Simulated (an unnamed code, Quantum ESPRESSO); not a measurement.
Consider TlCl, space group Fm-3m.

The structure is cubic, space group Fm-3m (No. 225). Conventional cell: a = 6.194 Å, b = 6.194 Å, c = 6.194 Å, α = 90.00°, β = 90.00°, γ = 90.00°. Nearest to Tl lie 6 Cl at 3.10 Å. Cl has 6 Tl at 3.10 Å nearest. Farther neighbours and most contacts between anions are not listed.

```
Tl Cl
1.0
     0.00000    3.09691    3.09691
     3.09691    0.00000    3.09691
     3.09691    3.09691    0.00000
Tl Cl
1 1
Direct
  0.00000 0.00000 0.00000
  0.50000 0.50000 0.50000
```

Method: DFT LDA, scalar-relativistic, plane waves, PseudoDojo norm-conserving pseudopotentials (unnamed code). Run with cutoff 843.55 eV, 8×8×8 k-mesh, fixed occupations. Semilocal functionals usually give gaps that are too small, and light masses that are too light along with them. Spin–orbit coupling is left out, which can shift and split bands of the heavier elements.

Transverse modes.

What does the calculation give for the infrared spectrum?

2 atoms give 3 optical modes at Γ; symmetry groups them and decides which can show, and 1 distinct line is stronger than 1 % of the strongest. The crystal has an inversion centre, so only odd (u) modes absorb infrared light. The infrared spectrum is led by the line at 91 cm⁻¹ (T1u).

Transverse modes. Infrared lines, with heights relative to the strongest:

```
position (cm⁻¹)  label  IR intensity ((D/A)^2/amu), degenerate modes summed, relative
             91    T1u                                                            100
```

Wall times in the study that this comes from, which may hold more runs than are used here (LDA, TlCl, 2 atoms), on shared hosts:

| program | run | k-mesh | cutoff | dense mesh | hardware | runs | wall time |
| --- | --- | --- | --- | --- | --- | --- | --- |
| unnamed code | SCF | 6×6×6 | 843.5 eV | – | 4 threads of Arm Neoverse V2 | 1 | 0.42 s |
| unnamed code | SCF | 8×8×8 | 843.5 eV | – | 4 threads of Arm Neoverse V2 | 1 | 0.94 s |
| unnamed code | SCF, dense-mesh levels and bands, from a saved state | 8×8×8 | 843.5 eV | 18×18×18 | 4 threads of Arm Neoverse V2 | 1 | 4.4 s |
| unnamed code | SCF and states at listed k-points, from a saved state | 8×8×8 | 843.5 eV | – | 4 threads of Arm Neoverse V2 | 1 | 2.5 s |
| unnamed code | SCF and states at listed k-points | 6×6×6 | 843.5 eV | – | 4 threads of Arm Neoverse V2 | 6 | 0.73 to 1.2 s each |
| unnamed code | DFPT phonons | 8×8×8 | 843.5 eV | – | 4 threads of Arm Neoverse V2 | 1 | 20 s |

Each time is that of one step. Some steps read the files of earlier runs, which need not all be listed here.

[Launcher and loader lines and one remark on files are left out of these logs.]

[Logs are printed without paths, hosts, clocks, repeated set-up lines and the standing remarks that a program may print on its own settings, such as how far it seeks lower states.]

[Hosts, paths, dates, database ids (printed as entryN), source tags and the programs' standing remarks are cut or masked in the printed files.]

[This study's Quantum ESPRESSO runs used version 7.5.]
